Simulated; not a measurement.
# MgF2 (P4_2/mnm): V_F, q = 0, part 2 of 2

Wanted: the geometry of V_F at charge 0 in MgF2 (P4_2/mnm), and the states that it brings. We take a cell of 72 host atoms with 1 F taken out.

Plane-wave PAW DFT, PBEsol; relaxation and single points of a defect supercell.

So far: Starting point; Geometry, PBEsol.

## Step 3: Single point

Level of this step: plane-wave PAW DFT, PBEsol; single point of a neutral defect supercell on the structure relaxed with PBEsol; PAW set soft_1.

The relaxed structure is kept and the sampling changed to a 2×2×2 shifted mesh. This run also reports how far each state near the gap is spread, and the spin density at the nuclei.

The sampling is now a 2×2×2 shifted mesh.

Input file q0_M1.point/input.yaml:

```yaml
crystal:
  checkpoint: "../q0_M1.relax.run"
  host: checkpoint
basis:
  ecutwfc: 420
  xc_grid: 2
hamiltonian:
  xc: pbesol
  pseudopotentials: { kind: paw, paw: { folder: soft_1 }, xc_functional: pbe }
kpoints:
  mp_grid: { grid: [2, 2, 2], shift: [0.5, 0.5, 0.5] }
magnetization:
  spin_polarized: true
  initial_magnetization: 1
  spin_locking: { lock_magnetization: hard }
scf:
  occupations: { method: fermi_dirac, width: 0.01 }
  max_iter: 60
output:
  forces: true
  eigenvalues: true
  charged_corrections:
    epsilon: [2.03, 2.03, 2.06]
    static_epsilon: [5.73, 5.73, 4.84]
    defect_position: [0.401731, 0.598269, 0.5]
  eigenstates: { localisation: true }
  populations: true
  efg: {}
checkpoint:
  read: "../q0_M1.relax.run"
  write: "../q0_M1.point.run"
  compress: false
  write_wavefunctions: false
  write_every: 100000
```

The run is started by

```console
dft run input.yaml --threads 4 --pin off --max-ram 7536MiB --backend cpu --events-out ev --progress --plain --runs-dir out
```

Numbers of over 12 decimals in the logs are rounded to 6 here.

Log:

```text
[...]
crystal.checkpoint: the structure is that of <dir>, a `relax` run, at its step 15: its result, under pbesol at a charge of 0 e; 71 atoms read, 0 with a starting moment; crystal.structure_sha256 for this input is
[...]
Crystal: 71 atoms, lattice volume = 722.191 Å³
Basis set: ecut = 420 eV, 14081 PW (Γ), exchange–correlation on 128×128×120 points (8 copies of the dense FFT grid, shifted against one another)
Bands: 356, of which v1, the nominal top of the filled ones, is band 285 counted from 1 (284 counted from 0)
Symmetry: 1 space group operations
[...]
k-points: 4 of 8 (time reversal used)
[...]
Starting moments: Σ|m| = 1 μB on 71 of 71 sites; this step starts from the density that it was given
[...]
SCF iter   4: F=-83624.192028 eV  HF=-83624.192028 eV  |F-HF|=1.24e-9  |Δ(HF+E_count)|=   1.98e-8  Δρ=4.92e-7 (↑4.92e-7 ↓4.88e-7)  dr2=3.05e-9  dr2_m=5.60e-10  M=1.000 μB ∫|m|=1.015 μB  ethr=7.29e-12  ⟨swp⟩=3.2  Hψ=6724  notcnv=0
SCF 1 converged in 4 iterations: F = -83624.192028 eV  dr2 = 3.05e-9
[...]
SCF converged after 4 iterations
Magnetization: 1.0000 μB (285.0000 up, 284.0000 down)
Absolute magnetization: 1.0106 μB (∫|ρ↑−ρ↓|, with the PAW one-centre terms)
[...]
Per-site moments (μB) at R_I (Å): [(0.000277351, 0.794081), (2.1621934936320134e-5, 0.793102), (0.000249865, 0.794977), [... 68 left out ...]
Free energy (F): -83624.192028 eV
[...]
Internal energy: -83624.192028 eV  (E = F + TS)
E sigma→0 (E₀):  -83624.192028 eV
Fermi energy:    8.994920 (↑ 9.723231, ↓ 6.371635) eV
[...]
--- Forces (eV/Å), atoms counted from 1 ---
  atom   1  Mg    -0.00035918     0.00023209    -0.00059774
  atom   2  Mg    -0.00087513    -0.00026217     0.00038569
  [... 6 atoms left out ...]
  atom   9  F      0.00066191     0.00029862     0.00034469
  [... 5 atoms left out ...]
  atom  15  F     -0.00042833    -0.00093351     0.00021322
  [... 9 atoms left out ...]
  atom  25  Mg    -0.00160527     0.00061410    -0.00070505
  [... 2 atoms left out ...]
  atom  28  F      0.00138181     0.00049728     0.00106567
  [... 5 atoms left out ...]
  atom  34  F      0.00074735     0.00172406    -0.00085814
  [... 12 atoms left out ...]
  atom  47  F      0.00017033    -0.00076664     0.00011989
  [... 13 atoms left out ...]
  atom  61  Mg     0.00085572    -0.00056742     0.00000299
  [... 2 atoms left out ...]
  atom  64  F      0.00052033     0.00159649     0.00042185
  [... 2 atoms left out ...]
  atom  67  Mg     0.00183494    -0.00126778     0.00011436
  [... 2 atoms left out ...]
  atom  70  F     -0.00042741     0.00037018    -0.00034665
  [... 1 atom left out ...]
  max |Σ_I F_I| component: 1.71e-5 eV/Å
--- PAW observables at the nuclei: V_zz in 10²¹ V/m², potentials from the cell's mean, atoms counted from 1 ---
  [... 16 lines on atoms farther from the defect left out ...]
  atom   9  F  V_zz =    -4.611900   η = 0.3556   by run symmetry: allowed
            electrostatic potential = -736.334252 V   contact ρ = 3114.654188 e/Å³   contact ρ_s (e/Å³): all electrons +0.295035, valence +0.322631
  [... 10 lines on atoms farther from the defect left out ...]
  atom  15  F  V_zz =    -4.612790   η = 0.3557   by run symmetry: allowed
[...]
atom  25  Mg V_zz =    -0.992876   η = 0.7299   by run symmetry: allowed
[...]
atom  28  F  V_zz =    -4.430987   η = 0.3247   by run symmetry: allowed
[...]
atom  34  F  V_zz =    -4.430759   η = 0.3249   by run symmetry: allowed
[...]
atom  47  F  V_zz =    -5.008350   η = 0.6604   by run symmetry: allowed
[...]
atom  61  Mg V_zz =    +1.406659   η = 0.3522   by run symmetry: allowed
[...]
atom  64  F  V_zz =    -4.540411   η = 0.3625   by run symmetry: allowed
[...]
atom  67  Mg V_zz =    +1.406989   η = 0.3517   by run symmetry: allowed
[...]
atom  70  F  V_zz =    -4.539996   η = 0.3625   by run symmetry: allowed
[...]
--- Band table (eV; the first three rows and the last of 8) ---
[...]
[... further k-points left out ...]
--- Löwdin populations: 71 sites ---
  site symbol       q [e]    m [muB]
     0     Mg      8.3444     0.0003
     1     Mg      8.3445     0.0002
  [... 6 atoms left out ...]
     8      F      7.7806     0.0092
  [... 5 atoms left out ...]
    14      F      7.7806     0.0092
  [... 9 atoms left out ...]
    24     Mg      8.5229     0.2109
  [... 2 atoms left out ...]
    27      F      7.7799     0.0107
  [... 5 atoms left out ...]
    33      F      7.7799     0.0107
  [... 12 atoms left out ...]
    46      F      7.7808     0.0184
  [... 13 atoms left out ...]
    60     Mg      8.4909     0.1747
  [... 2 atoms left out ...]
    63      F      7.7804     0.0095
  [... 2 atoms left out ...]
    66     Mg      8.4910     0.1748
  [... 2 atoms left out ...]
    69      F      7.7804     0.0095
  [... 1 atom left out ...]
  spilling = 0.004633 (of n_electrons = 569.000000)
```

Wall time 2.9 min (4 threads of Arm Neoverse V1, shared host); peak memory 4.9 GiB.

Reading the cycles: dr2 is the Hartree energy of the density residual (eV), the measure of convergence; HF is the Harris–Foulkes estimate of the energy, which meets the free energy F at convergence.

Under PBEsol at a 2×2×2 shifted mesh the largest force component on this structure is 0.00 eV/Å.

From eigenstates.tsv, first k-point; energies on the run's zero. The participation number counts the atoms that a state is spread over, of 71; bands count from 0.

```csv
spin,band,energy (eV),occupation,participation,largest share on,share
down,278,2.607,1.00,38.0,F46,0.04
down,279,2.637,1.00,36.3,F52,0.05
down,280,2.641,1.00,32.5,F50,0.06
down,281,2.669,1.00,37.1,F29,0.05
down,282,2.737,1.00,43.0,F29,0.04
down,283,2.887,1.00,44.9,F29,0.03
down,284,9.854,0.00,10.4,Mg25,0.18
down,285,11.451,0.00,64.6,Mg25,0.03
down,286,12.345,0.00,56.9,F47,0.03
down,287,12.388,0.00,55.0,F22,0.03
down,288,12.919,0.00,48.4,F6,0.04
up,279,2.633,1.00,33.1,F29,0.07
up,280,2.637,1.00,32.3,F50,0.07
up,281,2.666,1.00,35.7,F39,0.05
up,282,2.733,1.00,42.7,F29,0.04
up,283,2.883,1.00,44.5,F45,0.03
up,284,8.135,1.00,7.1,Mg25,0.22
up,285,11.312,0.00,67.7,F39,0.02
up,286,12.251,0.00,45.6,Mg67,0.05
up,287,12.279,0.00,53.7,Mg25,0.04
up,288,12.832,0.00,48.6,F6,0.04
up,289,13.111,0.00,24.7,Mg61,0.09
```

Under PBEsol at the first k-point of a 2×2×2 shifted mesh, the highest filled state is spin up, spread over 7 of 71 atoms, and the lowest empty one, 1.72 eV above it, is spin down, spread over 10 of 71 atoms.

Löwdin populations of the atoms near the centre, and their excess over far atoms of the same element, which can also hold differences between inequivalent host sites (the log counts sites from 0):

```csv
atom,distance from the centre (Å),electrons,excess
Mg25,1.84,8.523,0.178
Mg67,1.90,8.491,0.146
Mg61,1.91,8.491,0.146
F47,2.47,7.781,0.003
F34,2.64,7.780,0.002
F28,2.65,7.780,0.002
F15,2.68,7.781,0.002
F9,2.68,7.781,0.002
```

The atoms' spheres hold 0.18 of the 1 μB, none over 0.03 μB.

Contact couplings A = (2/3) μ0 ge μB gN μN ρs / (2S h), for each element's most abundant magnetic isotope:

```csv
atom,isotope,distance from the centre (Å),contact spin density (e/Å³),A (MHz)
F47,19F,2.47,0.536,334.2
F34,19F,2.64,0.328,204.6
F28,19F,2.65,0.328,204.4
F70,19F,2.77,0.304,189.7
F64,19F,2.77,0.304,189.7
F9,19F,2.68,0.295,183.9
F15,19F,2.68,0.295,183.9
F32,19F,2.80,0.267,166.4
F27,19F,2.80,0.267,166.4
F22,19F,3.00,0.168,104.6
```

## Step 4: Outcome

* charge: 0
* total moment: 1.00 μB, locked in the input
* energy gained in the first finished relaxation of this state as set up: 0.97 eV, from the randomly displaced start
* largest displacement from the ideal sites: 0.14 Å
* atoms nearest to the centre: Mg 1.84, Mg 1.90, Mg 1.91, F 2.47, F 2.64, F 2.65, F 2.68, F 2.68 Å
* highest filled state at the first k-point: spin up, spread over 7 of 71 atoms
* lowest empty state at the first k-point: 1.72 eV above it, spin down, spread over 10 of 71 atoms
* largest contact hyperfine coupling: 334 MHz (19F, F47)

What this shows: At charge 0 the cell relaxes by 0.97 eV from its start (a figure that depends in part on that start) in its first finished relaxation; after the last one (PBEsol) atoms stand up to 0.14 Å from the ideal sites; at the first k-point the highest filled state is spread over 7 of 71 atoms and the lowest empty one lies 1.72 eV above it. The energy fell by 0.972 eV from the randomly displaced start; against the sites as typed, F34 ends farthest off, by 0.14 Å, once the mean shift is taken out. What this leaves open: the images are only 8.9 Å apart; PBEsol makes the gap too small and tends to spread out bound carriers.

[Logs are printed without paths, hosts, clocks, repeated set-up lines and the standing remarks that a program may print on its own settings, such as how far it seeks lower states.]

[Hosts, paths, dates, database ids (printed as entryN), source tags and the programs' standing remarks are cut or masked in the printed files.]

[A defect's name tells the site on which it was built; relaxed atoms can leave that site.]

[For some hosts the program warned that the k-mesh of the response run may be too coarse for force constants and the static dielectric constant; such warnings are not shown here.]
